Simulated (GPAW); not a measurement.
**AlP (P6_3mc): changed settings of a GW run in GPAW**

Aim: change inputs of a GW run on AlP (P6_3mc) and see what moves.

Program: GPAW 26.7.0. Level of theory: LDA and many-body steps on it, plane waves. Results are calculated unless marked as measured.

## 1. Set-up

Symmetry: P6_3mc, No. 186, hexagonal system. The conventional cell has a = 3.863 Å, b = 3.863 Å, c = 6.341 Å, α = 90.00°, β = 90.00°, γ = 120.00°. Al has 4 P at 2.37 to 2.38 Å nearest. P has 4 Al at 2.37 to 2.38 Å nearest. Farther neighbours are not listed.

As a file:

```cif
data_structure
_symmetry_space_group_name_H-M 'P6_3mc'
_symmetry_Int_Tables_number 186
_cell_length_a 3.8635
_cell_length_b 3.8635
_cell_length_c 6.3414
_cell_angle_alpha 90.000
_cell_angle_beta 90.000
_cell_angle_gamma 120.000
_cell_volume 81.97
loop_
_atom_site_label
_atom_site_type_symbol
_atom_site_symmetry_multiplicity
_atom_site_Wyckoff_symbol
_atom_site_fract_x
_atom_site_fract_y
_atom_site_fract_z
_atom_site_occupancy
Al1 Al 2 b 0.33333 0.66667 0.00007 1
P1 P 2 b 0.33333 0.66667 0.37493 1
```

The cell and positions are those that the Materials Project relaxed with its own functionals (PBE, PBE+U or r2SCAN), kept fixed. This is not the form that AlP usually takes at ambient conditions.

## 2. Base

This step: GPAW 26.7.0; G0W0 on LDA, plane waves, PAW.

Now the one-shot GW correction: screening in the RPA, then the self-energy of the levels asked for.

File run.py:

```python
import json
import numpy as np
from gpaw.mpi import world
from gpaw.response.g0w0 import G0W0

gw = G0W0('full.gpw',
    filename='gw',
    kpts=[0, 4],
    bands=(6, 10),
    ecut=48,
    nbands=61,
    integrate_gamma='WS',
    ppa=True)
gw.calculate()
res = {mode: {k: v for k, v in r.items() if k != 'sigma_eskwn'}
       for mode, r in gw.all_results.items()}

if world.rank == 0:
    with open('result.json', 'w') as f:
        json.dump(res, f, default=lambda x: x.tolist())
```

On the command line:

```console
$ mpirun -n 4 gpaw python run.py
```

Numbers of over 12 decimals in the logs are rounded to 6 here.

What it wrote:

```text
Using integrator: PointIntegrator
FrequencyGridDescriptor(from 0.000+0.000j to 0.000+27.211j eV, 2 points)
Nonperiodic BCs:  [False False False]
Using integrator: PointIntegrator
FrequencyGridDescriptor(from 0.000+0.000j to 0.000+27.211j eV, 2 points)
Nonperiodic BCs:  [False False False]
  ___  _ _ _
 |   || | | |
 | | || | | |
 |__ ||_____|
 |___|

BZ k-points: Symmetries present (total): 6

  [... matrices ...]
18 k-points: 3 x 3 x 2 Monkhorst-Pack grid + [0.000000,0.000000,1/4]
6 k-points in the irreducible part of the Brillouin zone
       k-points in crystal coordinates                weights
   0:     0.00000000    0.00000000    0.00000000          1/18
   1:     0.00000000    0.00000000    0.50000000          1/18
   2:     0.33333333    0.00000000    0.00000000          6/18
   3:     0.33333333    0.00000000    0.50000000          6/18
   4:     0.33333333    0.33333333    0.00000000          2/18
   5:     0.33333333    0.33333333    0.50000000          2/18

Distributing spins, k-points and bands (1 x 2 x 4) over 4 processes
Number of blocks: 1

Quasi particle states:
k-points (IBZ indices): [0, 4]
Band range: (6, 10)
  [... matrices ...]
Computational parameters:
Plane wave cut-off: 48 eV
Number of bands: 61
Coulomb cutoff: None
Broadening: 0.1 eV

fxc modes: GW
Kernel: RPA
Using Godby-Needs plasmon-pole approximation:
  Fitting energy: i*E0, E0 = 1.000 Hartree
Summing all q:

Calculating screened Coulomb potential
No Coulomb truncation
FrequencyGridDescriptor(from 0.000+0.000j to 0.000+27.211j eV, 2 points)
Removing empty qpoint cache files...

Calculating chi0 body with:
    Ground state adapter containing:
    Number of spins: 1
    Number of kpoints: 18
    Number of irreducible kpoints: 6
    Number of completely occupied states: 8
    Number of partially occupied states: 8
    Occupied states memory: 1.5625 M / cpu

    Linear response parametrization:
    q_c: [0.0, 0.0, 0.0]
    Number of frequency points: 2
    Planewave cutoff: 48.0
    Number of bands: 61
    Number of planewaves: 67
    Broadening (eta): 1e-06
    comm.size: 4
    kncomm.size: 4
    blockcomm.size: 1

    Memory estimate of potentially large arrays:
        chi0_wGG: 0.136993 M / cpu
Integrating chi0 body.

Symmetries of q_c:
    Direct symmetries (Uq -> q): 6
    Indirect symmetries (TUq -> q): 6
In total 12 allowed symmetries.

  [... matrices ...]
6 groups of equivalent kpoints. 66.666667% reduction.

Integral kind: response function
Integrating chi0 head and wings.

Symmetries of q_c:
    Direct symmetries (Uq -> q): 6
    Indirect symmetries (TUq -> q): 6
In total 12 allowed symmetries.

  [... matrices ...]
6 groups of equivalent kpoints. 66.666667% reduction.

Integral kind: response function wings

Calculating chi0 body with:
    Ground state adapter containing:
    Number of spins: 1
    Number of kpoints: 18
    Number of irreducible kpoints: 6
    Number of completely occupied states: 8
    Number of partially occupied states: 8
    Occupied states memory: 1.5625 M / cpu

    Linear response parametrization:
[... the further q-points ...]

Results:
f:      Occupation numbers
eps:     KS-eigenvalues [eV]
vxc:     KS vxc [eV]
exx:     Exact exchange [eV]
sigma:   Self-energies [eV]
dsigma:  Self-energy derivatives
Z:       Renormalization factors
qp:      QP-energies [eV]

k-point 0 (0): (0.000, 0.000, 0.000)                GW
band       f     eps     vxc     exx   sigma  dsigma       Z      qp
                                                                   GW
   6   1.000   4.117 -14.106 -16.153   2.069  -0.283   0.779   4.134
   7   1.000   4.117 -14.106 -16.153   2.069  -0.283   0.779   4.134
   8   0.000   6.378 -12.014  -7.229  -3.657  -0.262   0.792   7.272
   9   0.000   7.187 -13.597  -8.647  -3.762  -0.265   0.791   8.126

k-point 1 (4): (0.333, 0.333, 0.000)                GW
band       f     eps     vxc     exx   sigma  dsigma       Z      qp
                                                                   GW
   6   1.000   1.489 -12.363 -15.079   2.457  -0.305   0.766   1.290
   7   1.000   1.655 -12.416 -15.116   2.411  -0.302   0.768   1.433
   8   0.000   6.208  -9.030  -4.854  -3.502  -0.247   0.802   6.748
   9   0.000  10.132 -13.304  -7.613  -4.251  -0.294   0.773  11.246
```

The job ended after 5.3 s (4 MPI ranks of Arm Neoverse V2, shared host; peak memory 1 GiB).

Numbers from this step:

```yaml
g0w0_gap_on_the_points_computed: 2.614 eV
least_direct_g0w0_gap_on_the_computed_points: 3.138 eV
z_at_the_valence_top: 0.7794
z_at_the_conduction_bottom: 0.8021
starting_gap_on_the_mesh: 2.091 eV
k_of_the_valence_top: 0, 0, 0
k_of_the_conduction_bottom: 0.3333, 0.3333, 0
```

The gap on the mesh goes from 2.09 eV to 2.61 eV, a correction of +0.52 eV.

## 3. Fit frequency of the plasmon pole

Changes to run.py since step 2:

```diff
@@ -9,6 +9,7 @@
     bands=(6, 10),
-    ecut=48,
-    nbands=61,
+    ecut=64,
+    nbands=95,
     integrate_gamma='WS',
-    ppa=True)
+    ppa=True,
+    E0=15.0)
 gw.calculate()
```

On the command line:

```console
$ mpirun -n 4 gpaw python run.py
```

What it wrote:

```text
Using integrator: PointIntegrator
FrequencyGridDescriptor(from 0.000+0.000j to 0.000+15.000j eV, 2 points)
Nonperiodic BCs:  [False False False]
Using integrator: PointIntegrator
FrequencyGridDescriptor(from 0.000+0.000j to 0.000+15.000j eV, 2 points)
Nonperiodic BCs:  [False False False]
  ___  _ _ _
 |   || | | |
 | | || | | |
 |__ ||_____|
 |___|

BZ k-points: Symmetries present (total): 6

  [... matrices ...]
18 k-points: 3 x 3 x 2 Monkhorst-Pack grid + [0.000000,0.000000,1/4]
6 k-points in the irreducible part of the Brillouin zone
       k-points in crystal coordinates                weights
   0:     0.00000000    0.00000000    0.00000000          1/18
   1:     0.00000000    0.00000000    0.50000000          1/18
   2:     0.33333333    0.00000000    0.00000000          6/18
   3:     0.33333333    0.00000000    0.50000000          6/18
   4:     0.33333333    0.33333333    0.00000000          2/18
   5:     0.33333333    0.33333333    0.50000000          2/18

Distributing spins, k-points and bands (1 x 2 x 4) over 4 processes
Number of blocks: 1

Quasi particle states:
k-points (IBZ indices): [0, 4]
Band range: (6, 10)
  [... matrices ...]
Computational parameters:
Plane wave cut-off: 64 eV
Number of bands: 95
Coulomb cutoff: None
Broadening: 0.1 eV

fxc modes: GW
Kernel: RPA
Using Godby-Needs plasmon-pole approximation:
  Fitting energy: i*E0, E0 = 0.551 Hartree
Summing all q:

Calculating screened Coulomb potential
No Coulomb truncation
FrequencyGridDescriptor(from 0.000+0.000j to 0.000+15.000j eV, 2 points)
Removing empty qpoint cache files...

Calculating chi0 body with:
    Ground state adapter containing:
    Number of spins: 1
    Number of kpoints: 18
    Number of irreducible kpoints: 6
    Number of completely occupied states: 8
[...]
Number of frequency points: 2
    Planewave cutoff: 64.0
    Number of bands: 95
    Number of planewaves: 99
    Broadening (eta): 1e-06
    comm.size: 4
    kncomm.size: 4
    blockcomm.size: 1

    Memory estimate of potentially large arrays:
        chi0_wGG: 0.299103 M / cpu
Integrating chi0 body.

Symmetries of q_c:
    Direct symmetries (Uq -> q): 6
    Indirect symmetries (TUq -> q): 6
In total 12 allowed symmetries.

  [... matrices ...]
6 groups of equivalent kpoints. 66.666667% reduction.

Integral kind: response function
Integrating chi0 head and wings.

Symmetries of q_c:
    Direct symmetries (Uq -> q): 6
    Indirect symmetries (TUq -> q): 6
In total 12 allowed symmetries.

  [... matrices ...]
6 groups of equivalent kpoints. 66.666667% reduction.

Integral kind: response function wings

Calculating chi0 body with:
    Ground state adapter containing:
    Number of spins: 1
    Number of kpoints: 18
    Number of irreducible kpoints: 6
    Number of completely occupied states: 8
    Number of partially occupied states: 8
    Occupied states memory: 1.5625 M / cpu

    Linear response parametrization:
[... the further q-points ...]

Results:
f:      Occupation numbers
eps:     KS-eigenvalues [eV]
vxc:     KS vxc [eV]
exx:     Exact exchange [eV]
sigma:   Self-energies [eV]
dsigma:  Self-energy derivatives
Z:       Renormalization factors
qp:      QP-energies [eV]

k-point 0 (0): (0.000, 0.000, 0.000)                GW
band       f     eps     vxc     exx   sigma  dsigma       Z      qp
                                                                   GW
   6   1.000   4.117 -14.106 -16.153   1.866  -0.300   0.769   3.978
   7   1.000   4.117 -14.106 -16.153   1.866  -0.300   0.769   3.978
   8   0.000   6.378 -12.014  -7.229  -3.787  -0.275   0.784   7.160
[...]
k-point 1 (4): (0.333, 0.333, 0.000)                GW
band       f     eps     vxc     exx   sigma  dsigma       Z      qp
                                                                   GW
[...]
8   0.000   6.208  -9.030  -4.854  -3.601  -0.258   0.795   6.665
   9   0.000  10.132 -13.304  -7.613  -4.486  -0.306   0.766  11.056
```

The job ended after 7.2 s (4 MPI ranks; peak memory 1.1 GiB; 28 s of CPU time).

This step gave:

```yaml
g0w0_gap_on_the_points_computed: 2.687 eV
least_direct_g0w0_gap_on_the_computed_points: 3.182 eV
z_at_the_valence_top: 0.7690
z_at_the_conduction_bottom: 0.7949
starting_gap_on_the_mesh: 2.091 eV
k_of_the_valence_top: 0, 0, 0
k_of_the_conduction_bottom: 0.3333, 0.3333, 0
```

Against G0W0 in GPAW (3×3×2 mesh, 61 bands, screening to 48 eV, Godby-Needs plasmon pole), the gap moves by +0.073 eV.

## 4. Response cutoff of 2 eV

Changes to run.py since step 3:

```diff
@@ -9,7 +9,6 @@
     bands=(6, 10),
-    ecut=64,
-    nbands=95,
+    ecut=2,
+    nbands=28,
     integrate_gamma='WS',
-    ppa=True,
-    E0=15.0)
+    ppa=True)
 gw.calculate()
```

On the command line:

```console
$ mpirun -n 4 gpaw python run.py
```

What it wrote:

```text
Using integrator: PointIntegrator
FrequencyGridDescriptor(from 0.000+0.000j to 0.000+27.211j eV, 2 points)
Nonperiodic BCs:  [False False False]
Using integrator: PointIntegrator
FrequencyGridDescriptor(from 0.000+0.000j to 0.000+27.211j eV, 2 points)
Nonperiodic BCs:  [False False False]
  ___  _ _ _
 |   || | | |
 | | || | | |
 |__ ||_____|
 |___|

BZ k-points: Symmetries present (total): 6

  [... matrices ...]
18 k-points: 3 x 3 x 2 Monkhorst-Pack grid + [0.000000,0.000000,1/4]
6 k-points in the irreducible part of the Brillouin zone
       k-points in crystal coordinates                weights
   0:     0.00000000    0.00000000    0.00000000          1/18
   1:     0.00000000    0.00000000    0.50000000          1/18
   2:     0.33333333    0.00000000    0.00000000          6/18
   3:     0.33333333    0.00000000    0.50000000          6/18
   4:     0.33333333    0.33333333    0.00000000          2/18
   5:     0.33333333    0.33333333    0.50000000          2/18

Distributing spins, k-points and bands (1 x 2 x 4) over 4 processes
Number of blocks: 1

Quasi particle states:
k-points (IBZ indices): [0, 4]
Band range: (6, 10)
  [... matrices ...]
Computational parameters:
Plane wave cut-off: 2 eV
Number of bands: 28
Coulomb cutoff: None
Broadening: 0.1 eV

fxc modes: GW
Kernel: RPA
Using Godby-Needs plasmon-pole approximation:
  Fitting energy: i*E0, E0 = 1.000 Hartree
Summing all q:

Calculating screened Coulomb potential
No Coulomb truncation
FrequencyGridDescriptor(from 0.000+0.000j to 0.000+27.211j eV, 2 points)
Removing empty qpoint cache files...

Calculating chi0 body with:
    Ground state adapter containing:
    Number of spins: 1
    Number of kpoints: 18
    Number of irreducible kpoints: 6
    Number of completely occupied states: 8
    Number of partially occupied states: 8
    Occupied states memory: 1.5625 M / cpu

    Linear response parametrization:
    q_c: [0.0, 0.0, 0.0]
    Number of frequency points: 2
    Planewave cutoff: 2.0
    Number of bands: 28
    Number of planewaves: 1
    Broadening (eta): 1e-06
    comm.size: 4
    kncomm.size: 4
    blockcomm.size: 1

    Memory estimate of potentially large arrays:
        chi0_wGG: 3.0517578125e-05 M / cpu
Integrating chi0 body.

Symmetries of q_c:
    Direct symmetries (Uq -> q): 6
    Indirect symmetries (TUq -> q): 6
In total 12 allowed symmetries.

  [... matrices ...]
6 groups of equivalent kpoints. 66.666667% reduction.

Integral kind: response function
Integrating chi0 head and wings.

Symmetries of q_c:
    Direct symmetries (Uq -> q): 6
    Indirect symmetries (TUq -> q): 6
In total 12 allowed symmetries.

  [... matrices ...]
6 groups of equivalent kpoints. 66.666667% reduction.

Integral kind: response function wings

Calculating chi0 body with:
    Ground state adapter containing:
    Number of spins: 1
    Number of kpoints: 18
    Number of irreducible kpoints: 6
    Number of completely occupied states: 8
    Number of partially occupied states: 8
    Occupied states memory: 1.5625 M / cpu

    Linear response parametrization:
    q_c: [0.0, 0.0, 0.5]
    Number of frequency points: 2
    Planewave cutoff: 2.0
    Number of bands: 28
    Number of planewaves: 2
    Broadening (eta): 1e-06
    comm.size: 4
    kncomm.size: 4
    blockcomm.size: 1

    Memory estimate of potentially large arrays:
        chi0_wGG: 0.00012207 M / cpu
Integrating chi0 body.

Symmetries of q_c:
    Direct symmetries (Uq -> q): 6
    Indirect symmetries (TUq -> q): 6
In total 12 allowed symmetries.

  [... matrices ...]
6 groups of equivalent kpoints. 66.666667% reduction.

Integral kind: response function

[... 2 further calls ...]

--- the script ended with ---
ValueError: zero-size array to reduction operation maximum which has no identity
```

Elapsed: 13 s, on 4 MPI ranks; peak memory 0.85 GiB.

The run stopped with an error after 13 s.

The program's words: ValueError: zero-size array to reduction operation maximum which has no identity

The fault put into this input: response cutoff of 2 eV.

## 5. The runs together

Times are wall times on 4 MPI ranks of Arm Neoverse V2, shared host, good to a factor of about two.

```tsv
run	mesh	bands	screening cutoff (eV)	DFT gap (eV)	gap on the mesh (eV)	direct (eV)	time
base	3×3×2	61	48	2.091	2.614	3.138	5.3 s
fit frequency of the plasmon pole	3×3×2	95	64	2.091	2.687	3.182	7.2 s
```

## 6. Outcome

```json
{
  "base": "2.614 eV",
  "fit frequency of the plasmon pole": "2.687 eV",
  "known limits": "not at the basis limit; coarse k mesh"
}
```

Fit frequency of the plasmon pole: +0.073 eV against base (keys changed: ecut_chi, nbands and E0; the shift is their joint effect). Bands and cutoff are finite, so the gap is not at the basis limit. The miss can reach some tenths of an eV and take either sign; the mesh is an error of its own. These stock PAW sets were not made for GW. In the G0W0 runs levels were corrected at 2 k points alone, so a gap called «on the mesh» is the least over those, and an edge elsewhere would be missed. A denser mesh or path gives a starting gap of 1.80 eV: the GW mesh misses a band edge, so its gaps are not the fundamental one. The 3×3×2 mesh is coarse for this cell, which bears on the long-range parts of exchange and screening.

[Paths, hosts, dates, memory and timing lines, banners, echoed tables and standing remarks are left out of the program output.]

[Logs are printed without paths, hosts, clocks, repeated set-up lines and the standing remarks that a program may print on its own settings, such as how far it seeks lower states.]

[Runs of the session that timed out or met a known fault of the program may be left out.]

[Hosts, paths, dates, database ids (printed as entryN), source tags and the programs' standing remarks are cut or masked in the printed files.]
